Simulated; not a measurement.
# Lattice dynamics of AlAs (F-43m), part 2 of 3

Aim: the vibrations of AlAs (F-43m), their spectra, and whether the structure is stable.

DFT PBE, scalar-relativistic, plane waves, PAW.

So far. Step 3 (Tight relaxation): The forces vanish by symmetry and the pressure is 0.003 GPa, within the tolerances set. The cell now holds 23.50 Å³/atom. The relaxed cell has a = 5.728 Å (conventional setting).

## (4) Linear response at the zone centre

The zone centre comes first: it holds the modes that light can see, as far as symmetry allows. The response to a homogeneous field gives the Born charges and the dielectric tensor.

Input file input.yaml:

```yaml
crystal:
  lattice:
    - [0.0, 2.8641712014, 2.8641712014]
    - [2.8641712014, 0.0, 2.8641712014]
    - [2.8641712014, 2.8641712014, 0.0]
  atoms:
    - { symbol: Al, position: [0.0, 0.0, 0.0] }
    - { symbol: As, position: [0.25, 0.25, 0.25] }
kpoints:
  mp_grid: { grid: [8, 8, 8] }
hamiltonian:
  xc: pbe
scf:
  occupations: { method: fixed }
output:
  eigenvalues: true
phonons:
  method: dfpt
  dielectric: true
  rigid_motions: translations
```

On the command line:

```sh
dft run input.yaml --threads 4 --pin off --max-ram 7168MiB --backend cpu --events-out ev --progress --plain --runs-dir out
```

Numbers of over 12 decimals in the logs are rounded to 6 here.

Log:

```text
[...]
Crystal: 2 atoms, lattice volume = 46.992 Å³
Basis set: ecut = 420 eV, 941 PW (Γ), exchange–correlation on 60×60×60 points (8 copies of the dense FFT grid, shifted against one another)
Bands: 13, of which v1, the nominal top of the filled ones, is band 9 counted from 1 (8 counted from 0)
Symmetry: 24 space group operations
k-points: 95 of 512 (irreducible under 4 space group operations, time reversal used)
[...]
SCF iter   1: F=—  HF=-5394.615413 eV  |F-HF|=—  |Δ(HF+E_count)|=         —  Δρ=1.78e-3  dr2=2.80e-3  ethr=1.77e-3  ⟨swp⟩=4.9  Hψ=6399  notcnv=0  defer=173
[...]
SCF iter   7: F=-5394.614455 eV  HF=-5394.614455 eV  |F-HF|=2.73e-12  |Δ(HF+E_count)|=   1.06e-9  Δρ=1.69e-7  dr2=6.02e-12  ethr=1.00e-12  ⟨swp⟩=7.2  Hψ=6724  notcnv=0
SCF 1 converged in 7 iterations: F = -5394.614455 eV  dr2 = 6.02e-12
[...]
DFPT response loops at Γ: preconditioner auto → none (the input reference at scf.mixing.eps_inf says where Resta's filter doesn't serve); β = 0.50; Broyden in place of MSR1
── the response to a field inside a basis, on 10×10×10 k-points: an SCF that follows is theirs, and a resumed run solves both again ──
Bands: 10, of which v1, the nominal top of the filled ones, is band 9 counted from 1 (8 counted from 0)
k-points: 110
[...]
Eigensolver: Dense (110 Hₖ)
SCF iter   1: F=—  HF=-5394.614003 eV  |F-HF|=—  |Δ(HF+E_count)|=         —  Δρ=8.87e-5  dr2=3.67e-6  ethr=1.00e-1
[...]
SCF iter   3: F=-5394.614003 eV  HF=-5394.614002 eV  |F-HF|=5.79e-8  |Δ(HF+E_count)|=   2.69e-7  Δρ=1.72e-5  dr2=9.56e-8  ethr=3.07e-9
SCF 1 converged in 3 iterations: F = -5394.614003 eV  dr2 = 9.56e-8
[...]
WARN: field response: ε∞ stands inside a basis, on 10×10×10 points; the force constants stand on the 8×8×8 k-mesh, whose period is 11.01 times the interband length at k = (0.0000, 0.0000, 0.0000), direct gap 1.775 eV, under 14: take them and everything formed from them as unconverged, and compare with a denser kpoints.mp_grid
SCF converged after 7 iterations
Free energy (F): -5394.614455 eV
[...]
Internal energy: -5394.614455 eV  (E = F + TS)
E sigma→0 (E₀):  -5394.614455 eV
Fermi energy:    5.983970 eV
[...]
--- Band table (eV; the first three rows and the last of 95) ---
  k-point 0: bands = [... 5 lower, -5.6845, 5.9840, 5.9840, 5.9840, 7.7593, 10.2254, 10.2254, 10.2254]
  k-point 1: bands = [... 5 lower, -5.5388, 4.5616, 5.8294, 5.8294, 8.5636, 10.4976, 10.4976, 10.5768]
  k-point 2: bands = [... 5 lower, -5.1363, 2.6664, 5.5229, 5.5229, 8.4557, 10.8410, 10.8410, 12.2310]
  k-point 94: bands = [... 5 lower, -3.8067, 1.0010, 2.9482, 3.2868, 10.3003, 11.4482, 11.5679, 12.0097]
--- Phonons (Γ-DFPT): 2 representative perturbations + reference, on 95 of 512 k-points (Σ response iterations 6) ---
  k mesh reduced under 4 symmetry operations, with k and −k counted as one. Each operation leaves every solved perturbation unchanged. A smaller set is not considered because the run solves the response to a homogeneous field
  ASR residual: 1.484e-4 → 0.000e0 eV/Å²; symmetrization residual: 1.272e-6 eV/Å²
  ASR residual per site (eV/Å²): 3.12e-6 1.48e-4
  Γ frequencies (cm⁻¹): 0.00 0.00 0.00 345.51 345.51 345.51
  ε∞ (high-frequency dielectric tensor):
        9.499838     0.000000    -0.000000
        0.000000     9.499838     0.000000
       -0.000000     0.000000     9.499838
  ε⁰ (static dielectric tensor: ions relaxed, cell fixed):
       11.566791     0.000000    -0.000000
        0.000000    11.566791    -0.000000
       -0.000000    -0.000000    11.566791
  ε⁰ − ε∞ (ionic part):
        2.066953     0.000000    -0.000000
        0.000000     2.066953    -0.000000
       -0.000000    -0.000000     2.066953
  softest optical mode at Γ: 345.51 cm⁻¹; the repairs (sum rule, projections) moved no ω² at Γ by more than (0.78 cm⁻¹)²
  Born effective charges Z* (e; rows j = field, columns β = displacement):
    site 0:
         2.16211   -0.00000   -0.00000
         0.00000    2.16211    0.00000
        -0.00000    0.00000    2.16211
    site 1:
        -2.16211    0.00000    0.00000
        -0.00000   -2.16211   -0.00000
         0.00000   -0.00000   -2.16211
  Z* charge neutrality: 2.224e-4 e pre-enforcement
  solved inside a basis spanned on kpoints, on 10×10×10 k-points transformed towards the longest dipole: ε∞ is read to err by 2.7e-2, Z* by 1.6e-2 e (field_mesh: kpoints solves on kpoints); Z* is corrected for what the basis lacks
  optical modes at Γ without the LO–TO term, one row a degenerate level:
      ω (cm⁻¹)  modes    IR ((D/Å)²/amu)
        345.51      3            16.3100
  optical modes at Γ + LO–TO along q̂ = [1.0000, 0.0000, 0.0000]:
      ω (cm⁻¹)  modes    IR ((D/Å)²/amu)
        345.51      2            10.8733
        381.25      1             5.4367
  optical modes at Γ + LO–TO along q̂ = [0.0000, 1.0000, 0.0000]:
      ω (cm⁻¹)  modes    IR ((D/Å)²/amu)
        345.51      2            10.8733
        381.25      1             5.4367
  optical modes at Γ + LO–TO along q̂ = [0.0000, 0.0000, 1.0000]:
      ω (cm⁻¹)  modes    IR ((D/Å)²/amu)
        345.51      2            10.8733
        381.25      1             5.4367
```

It took 16 s on 4 threads of Arm Neoverse V1, shared host; peak memory 0.57 GiB; 59 s of CPU time.

In the SCF lines HF is the Harris–Foulkes energy and dr2 the Hartree energy of the density residual, in eV; the loop may stop once dr2 is under the threshold and the program's other checks hold. Hψ counts applications of the Hamiltonian.

This step gave:

```yaml
sum_rule_residual_before_enforcement: 1.48e-4 eV/Å²
miss_of_the_charge_sum_rule: 2.22e-4 e
estimated_error_of_the_dielectric_tensor: 0.02668
estimated_error_of_the_born_charges: 0.01585 e
point_group: -43m
highest_optical_mode_at_the_zone_centre_no_lo_to_term: 345.5 cm⁻¹
lowest_optical_zone_centre_mode: 345.5 cm⁻¹
mean_high_frequency_dielectric_constant: 9.500
largest_born_charge_third_of_the_trace: 2.162 e
mean_static_dielectric_constant: 11.57
top_of_the_zone_centre_spectrum_with_the_field: 381.2 cm⁻¹
```

Without the LO-TO term. Patterns of degenerate modes are one choice out of their space. Modes at Γ, with each element's share of the kinetic energy:

```csv
mode,frequency (cm⁻¹),symmetry,Al %,As %
1,0.0,acoustic,26,74
2,0.0,acoustic,26,74
3,0.0,acoustic,26,74
4,345.5,T2,74,26
5,345.5,T2,74,26
6,345.5,T2,74,26
```

Displacements in mode 6 (345.5 cm⁻¹), the largest set to 1:
```
Al1  0.00  1.00  0.00
As2  0.00 -0.36  0.00
```

Optical modes at the zone centre, without and with the macroscopic field of the longitudinal modes; each column is sorted by frequency, so a row need not hold one and the same mode. Modes with and without the field, by row:

```csv
rank among optical modes,no field (cm⁻¹),"q along (1, 0, 0) (cm⁻¹)"
1,345.5,345.5
2,345.5,345.5
3,345.5,381.2
```

Born charge (rows field, columns displacement) (e), principal values of the symmetric part by kind of site:

```csv
atom,atoms with these values,low,middle,high,mean
Al1,1,2.16,2.16,2.16,2.16
As2,1,-2.16,-2.16,-2.16,-2.16
```

In full for As2:

```
-2.16  0.00  0.00
 0.00 -2.16  0.00
 0.00  0.00 -2.16
```

High-frequency dielectric tensor:

```
9.50 0.00 0.00
0.00 9.50 0.00
0.00 0.00 9.50
```

Static dielectric tensor (ions relaxed, fixed cell):

```
11.57  0.00  0.00
 0.00 11.57  0.00
 0.00  0.00 11.57
```

Transverse modes. Infrared lines, with heights relative to the strongest:

```csv
position (cm⁻¹),label,relative intensity
346,T2,100
```

Before it was imposed, the acoustic sum rule was missed by 1.5e-4 eV/Å² and the charge sum rule by 2.2e-4 e. Small misses are needed for a sound result but don't prove that mesh and cutoff are converged. The lowest optical mode is real, 346 cm⁻¹.

The log warns of the k mesh: “the force constants stand on the 8×8×8 k-mesh, whose period is 11.01 times the interband length at k = (0.0000, 0.0000, 0.0000), direct gap 1.775 eV, under 14: take them and everything formed from them as unconverged”.

## (5) Phonons on a q mesh

Stability and thermal properties need the whole zone. Linear response on a 4×4×4 q mesh gives force constants as far as a supercell of that size would, and the tensors from the zone-centre run are typed in so that the long-range dipole term is interpolated apart.

input.yaml, the sections that differ from step 4:

```yaml
phonons:
  method: dfpt
  qmesh: [4, 4, 4]
  temperatures: { t_max: 1000, t_step: 50 }
  qpath:
    path:
      - [[0.0, 0.0, 0.0], [-0.5, -0.5, 0.0], [-0.375, -0.375, 0.25]]
      - [[-0.375, 0.0, 0.375], [0.0, 0.0, 0.0], [0.0, 0.0, 0.5], [-0.5, -0.25, 0.25], [-0.5, -0.5, 0.0]]
    npoints: 10
  non_analytic_term:
    high_frequency_dielectric_tensor: [[9.4998, 0.0, 0.0], [0.0, 9.4998, 0.0], [0.0, 0.0, 9.4998]]
    born_effective_charges:
      - { species: Al, tensor: [[2.1621, 0.0, 0.0], [0.0, 2.1621, 0.0], [0.0, 0.0, 2.1621]] }
      - { species: As, tensor: [[-2.1621, 0.0, 0.0], [0.0, -2.1621, 0.0], [0.0, 0.0, -2.1621]] }
    source: "zone-centre run at this cell"
# crystal, kpoints, hamiltonian, scf, output: as in step 4
```

Log:

```text
Warning: phonons: the dynamical matrix that this run interpolates holds no multipole term above the dipole-dipole one, and a site of this crystal is no centre of inversion, so its interpolated transverse optical and acoustic branches and sound speeds can stay off near Gamma, and the density of states and the thermodynamics with them. What a run solves at a wave vector of phonons.qpoints, Gamma apart, where the deck admits one, is free of this, and under fd what a larger phonons.supercell samples
[...]
Crystal: 2 atoms, lattice volume = 46.992 Å³
Basis set: ecut = 420 eV, 941 PW (Γ), exchange–correlation on 60×60×60 points (8 copies of the dense FFT grid, shifted against one another)
Bands: 13, of which v1, the nominal top of the filled ones, is band 9 counted from 1 (8 counted from 0)
Symmetry: 24 space group operations
k-points: 29 of 512 (time reversal used)
[...]
SCF iter   1: F=—  HF=-5394.615377 eV  |F-HF|=—  |Δ(HF+E_count)|=         —  Δρ=1.78e-3  dr2=2.80e-3  ethr=1.77e-3  ⟨swp⟩=4.8  Hψ=1948  notcnv=0  defer=50
[...]
SCF iter   7: F=-5394.614455 eV  HF=-5394.614455 eV  |F-HF|=3.64e-12  |Δ(HF+E_count)|=   1.06e-9  Δρ=1.69e-7  dr2=5.67e-12  ethr=1.00e-12  ⟨swp⟩=5.2  Hψ=2174  notcnv=0
SCF 1 converged in 7 iterations: F = -5394.614455 eV  dr2 = 5.67e-12
[...]
NSCF: frozen V_eff on 29 k-points
[...]
DFPT response loops at q = (0, 0, 0) (fractional): preconditioner auto → none (the input reference at scf.mixing.eps_inf says where Resta's filter doesn't serve); β = 0.50; Broyden in place of MSR1
[...]
SCF converged after 7 iterations
Free energy (F): -5394.614455 eV
[...]
Internal energy: -5394.614455 eV  (E = F + TS)
E sigma→0 (E₀):  -5394.614455 eV
Fermi energy:    5.983970 eV
[...]
--- Band table (eV; the first three rows and the last of 29) ---
  k-point 0: bands = [... 5 lower, -5.6845, 5.9840, 5.9840, 5.9840, 7.7593, 10.2254, 10.2254, 10.2254]
  k-point 1: bands = [... 5 lower, -5.5388, 4.5616, 5.8294, 5.8294, 8.5636, 10.4976, 10.4976, 10.5768]
  k-point 2: bands = [... 5 lower, -5.1363, 2.6664, 5.5229, 5.5229, 8.4557, 10.8410, 10.8410, 12.2310]
  k-point 28: bands = [... 5 lower, -3.8067, 1.0010, 2.9482, 3.2868, 10.3003, 11.4482, 11.5679, 12.0097]
--- Phonons (Γ-DFPT): 2 representative perturbations + reference (Σ response iterations 6) ---
  ASR residual: 1.577e-4 → 0.000e0 eV/Å²; symmetrization residual: 1.437e-6 eV/Å²
  ASR residual per site (eV/Å²): 4.79e-6 1.58e-4
  Γ frequencies (cm⁻¹): 0.00 0.00 0.00 345.51 345.51 345.51
--- Phonons (arbitrary-q DFPT): 8 irreducible q on the 4×4×4 mesh ---
  q = [0.0000, 0.0000, 0.0000] (star 1, of the zone-centre solve; hermiticity 3.30e-7, symmetrization 1.53e-12): -0.00 -0.00 -0.00 345.51 345.51 345.51
  q = [0.0000, 0.0000, 0.2500] (star 8, 2 solved perturbations on 288 of 512 k-point pairs; hermiticity 2.88e-7, symmetrization 6.00e-13): 59.94 59.94 141.66 336.11 336.11 369.63
[...]
q = [0.0000, 0.2500, 0.2500] (star 6, 4 solved perturbations in 528 linear systems a pass and spin channel, the states on 164 of 512 k-point pairs; hermiticity 5.02e-7, symmetrization 7.68e-13): 82.49 82.49 143.54 323.55 323.55 378.67
[...]
sum rule: each row above includes the acoustic sum rule's correction from the zone centre's row sums; it moved no ω² by more than (0.76 cm⁻¹)²
  mesh force constants: q→R imaginary residual 1.84e-18; ASR residual 1.577e-4 → 0.000e0 eV/Å²; symmetrization residual 3.997e-15 eV/Å²
  interpolated dispersion: 63 rows × 6 modes
  density of states and harmonic sums: on the 20×20×20 q-mesh, interpolated from the force constants of a 4×4×4 supercell (with the dipole–dipole term of supplied tensors)
  largest difference from the sums on the solved wave vectors: F 1.06e-2 eV, S 1.46e-5 and C_V 4.00e-6 eV/K
  zero-point energy: 0.084988 eV/cell   skipped modes (ω ≤ 0): 3   left out of the sums: 6.25e-5 of the cell's modes: C_V's classical limit lies that fraction below 3 k_B per atom; for a crystal, a wire or a layer, F and S can be off by more, and a phonons.interpolated_qmesh denser along its periods is the remedy for the sampling
```

Run time: 71 s. Hardware: 4 threads; peak memory 1 GiB; 4.6 min of CPU time.

Numbers from this step:

```yaml
sum_rule_residual_before_enforcement: 1.58e-4 eV/Å²
lowest_frequency_on_the_path: 0 cm⁻¹
highest_frequency_on_the_path_or_at_a_solved_wavevector: 381.3 cm⁻¹
mean_frequency: 228.5 cm⁻¹
debye_temperature_second_moment: 472 K
logarithmic_mean_frequency: 195.9 cm⁻¹
lowest_mode_on_the_q_mesh_acoustic_modes_at_gamma_apart: 59.94 cm⁻¹
zero_point_energy_per_atom: 42.49 meV
heat_capacity_at_300_k: 22.18 J/(mol atoms K)
vibrational_entropy_at_300_k: 27.96 J/(mol atoms K)
edges_of_the_widest_gap_between_branches_on_path_and_mesh: 206.7, 311.2 cm⁻¹
```

Frequencies (cm⁻¹) solved at each irreducible wavevector; negative means imaginary. Frequencies by wavevector, by row:

```csv
q in reciprocal lattice units,star,mode 1,mode 2,mode 3,mode 4,mode 5,mode 6
0 0 0,1,0,0,0,345.5,345.5,345.5
0 0 0.25,8,59.9,59.9,141.7,336.1,336.1,369.6
0 0 -0.5,4,73.3,73.3,204.4,333.1,333.1,353.6
0 0.25 0.25,6,82.5,82.5,143.5,323.6,323.6,378.7
0 0.25 -0.5,24,92.6,123.9,185.6,320.2,320.4,350.2
0 0.25 -0.25,12,86.1,122.8,171.3,323.2,326.3,345.8
0 -0.5 -0.5,3,97.9,97.9,206.7,314.9,314.9,375.9
0.25 -0.5 -0.25,6,123.2,130.6,187.9,319.3,324.3,324.7
```

Interpolated from a 4×4×4 q mesh, with the LO-TO term (at Γ the limit along the path; where Γ stands inside the path, tables give the limit on arrival). Phonon branches along the path, in cm⁻¹:

```csv
point,branch 1,branch 2,branch 3,branch 4,branch 5,branch 6
Γ,0,0,0,346,346,381
halfway,82,82,144,324,324,379
X,98,98,207,315,315,376
halfway,99,111,202,315,316,366
U,100,131,193,312,318,350
jump to K,100,131,193,312,318,350
halfway,70,103,146,333,335,356
Γ,0,0,0,346,346,381
halfway,60,60,142,336,336,370
L,73,73,204,333,333,354
halfway,96,118,191,320,330,337
W,123,131,188,319,324,325
halfway,109,114,198,314,317,357
X,98,98,207,315,315,376
```

The phonon branches as a text plot (rows in cm⁻¹):

```
    373 |***************         ************                  **
    357 |               **      *            ******          **
    342 |****             ********************     *****    *
    326 |    ****          ******             ****************
    310 |        ************                          **   *****
    294 |
    278 |
    262 |
    246 |
    230 |
    214 |            *
    199 |         *** *****                    ********     *****
    183 |        *         ****               *        *****
    167 |       *              *             *
    151 |      *                *
    135 |                ****               *           ****
    119 |    **         *    *** *         *          ** *****
    103 |        ***********    * **                *****     ***
     87 |   *  **           **** *        *        ***
     71 |    **                 * ***        *******
     56 |  **                    *       * **
     40 | **                      ****    *
     24 | *                         **  **
      8 |*                           ****
         Γ           X  U|K            Γ         L        W     X
```

Tetrahedra on a 20×20×20 mesh, mean over bins of 5 cm-1. Interpolated from a 4×4×4 q mesh. Table of phonon density of states by wavenumber; read off at these points:

wavenumber (cm⁻¹), phonon density of states (1/cm⁻¹/cell) and a bar:
```
        2      0.000 
       22      0.001 
       38      0.002 #
       58      0.006 ##
       72      0.018 #####
       92      0.034 ##########
       98      0.047 ##############
      112      0.029 ########
      128      0.027 ########
      148      0.004 #
      168      0.008 ##
      182      0.022 ######
      188      0.050 ##############
      202      0.006 ##
      218      0.000 
      238      0.000 
      258      0.000 
      272      0.000 
      292      0.000 
      312      0.033 ##########
      318      0.104 ##############################
      328      0.077 ######################
      332      0.089 ##########################
      348      0.030 #########
      362      0.018 #####
      382      0.001
```

Phonopy on the run's constants, 17x17x17 mesh, Gaussian sigma 2.9 cm-1. Interpolated from a 4×4×4 q mesh. The partial phonon density of states by wavenumber; read off at these points; values in 1/cm⁻¹/cell:

```csv
wavenumber (cm⁻¹),Al,As
-10.0,0,0
0.0,2.0e-5,5.8e-5
10.0,1.4e-5,3.8e-5
20.0,1.6e-4,4.3e-4
30.0,2.7e-4,7.6e-4
40.0,5.0e-4,0.00139
50.0,0.00115,0.00324
60.0,0.00174,0.00496
70.0,0.00384,0.0110
80.0,0.00670,0.0194
90.0,0.00832,0.0240
100.0,0.0114,0.0320
110.0,0.00808,0.0230
120.0,0.00701,0.0200
130.0,0.00608,0.0175
140.0,6.8e-4,0.00295
150.0,7.0e-4,0.00375
160.0,8.8e-4,0.00553
170.0,0.00105,0.00841
180.0,0.00132,0.0170
187.3,0.00152,0.0389
190.0,0.00128,0.0370
200.0,2.6e-4,0.0108
210.0,2.3e-6,4.4e-4
220.0,0,0
230.0,0,0
240.0,0,0
250.0,0,0
260.0,0,0
270.0,0,0
280.0,0,0
290.0,0,0
300.0,0,0
310.0,0.0135,0.00405
317.0,0.0665,0.0214
320.0,0.0611,0.0198
330.0,0.0624,0.0195
340.0,0.0372,0.00788
350.0,0.0254,0.00265
360.0,0.0171,0.00206
370.0,0.0140,0.00214
380.0,0.00509,0.00129
390.0,8.8e-6,0
400.0,0,0
```

Second derivatives of the energy by pair, one row for each kind of neighbour of each atom listed. Each entry sums the pair over the periodic images of the supercell that the q mesh stands for, and in a polar crystal it holds the long-range dipole part too. Force constants by pair, by row:

```csv
atom,neighbour,distance (Å),third of the trace (eV/Å²),along the pair's line (eV/Å²)
Al1,itself,0,9.16,–
Al1,As,2.48,-2.232,-5.362
Al1,Al,4.051,0.0201,-0.5082
Al1,As,4.75,-0.0093,0.0855
Al1,Al,5.728,-0.0154,-0.0577
Al1,As,6.242,-0.0011,0.1332
Al1,Al,7.016,-0.0279,-0.074
Al1,As,7.441,0.0109,0.0264
Al1,As,7.441,0.0059,0.0233
As2,itself,0,10.06,–
As2,Al,2.48,-2.232,-5.362
As2,As,4.051,-0.0777,-0.4588
As2,Al,4.75,-0.0093,0.0855
As2,As,5.728,-0.001,-0.0254
As2,Al,6.242,-0.0011,0.1332
As2,As,7.016,-0.0045,-0.0318
As2,Al,7.441,0.0109,0.0264
As2,Al,7.441,0.0059,0.0233
```

Harmonic thermodynamic functions per atom, from the density of states. Interpolated from a 4×4×4 q mesh. Thermodynamic functions, by row:

```csv
T (K),F_vib (meV/atom),S (J/mol-atom/K),C_V (J/mol-atom/K)
0,42.49,0,0
50,42.11,2.575,5.397
100,39.28,8.433,11.98
200,24.62,19.46,19.48
300,-0.16,27.96,22.18
400,-32.67,34.52,23.32
500,-71.27,39.79,23.88
600,-114.8,44.17,24.19
700,-162.6,47.92,24.39
800,-214,51.18,24.52
900,-268.6,54.08,24.6
1000,-326,56.67,24.67
```

Harmonic mean-square displacement, third of the trace. Interpolated from a 4×4×4 q mesh. Mean square displacements, by row:

```csv
T (K),Al1 U_eq (Å²),As2 U_eq (Å²)
0,0.00281,0.00177
100,0.00405,0.00306
300,0.00907,0.00788
600,0.01743,0.01549
```

Symmetry leaves 8 wavevectors to solve. The lowest mode among them, the acoustic zeros apart, lies at q = (0, 0, 0.25) and is real, 59.9 cm⁻¹.

(Part 2 of 3 ends here.)

[Logs are printed without paths, hosts, clocks, repeated set-up lines and the standing remarks that a program may print on its own settings, such as how far it seeks lower states.]

[Hosts, paths, dates, database ids (printed as entryN), source tags and the programs' standing remarks are cut or masked in the printed files.]
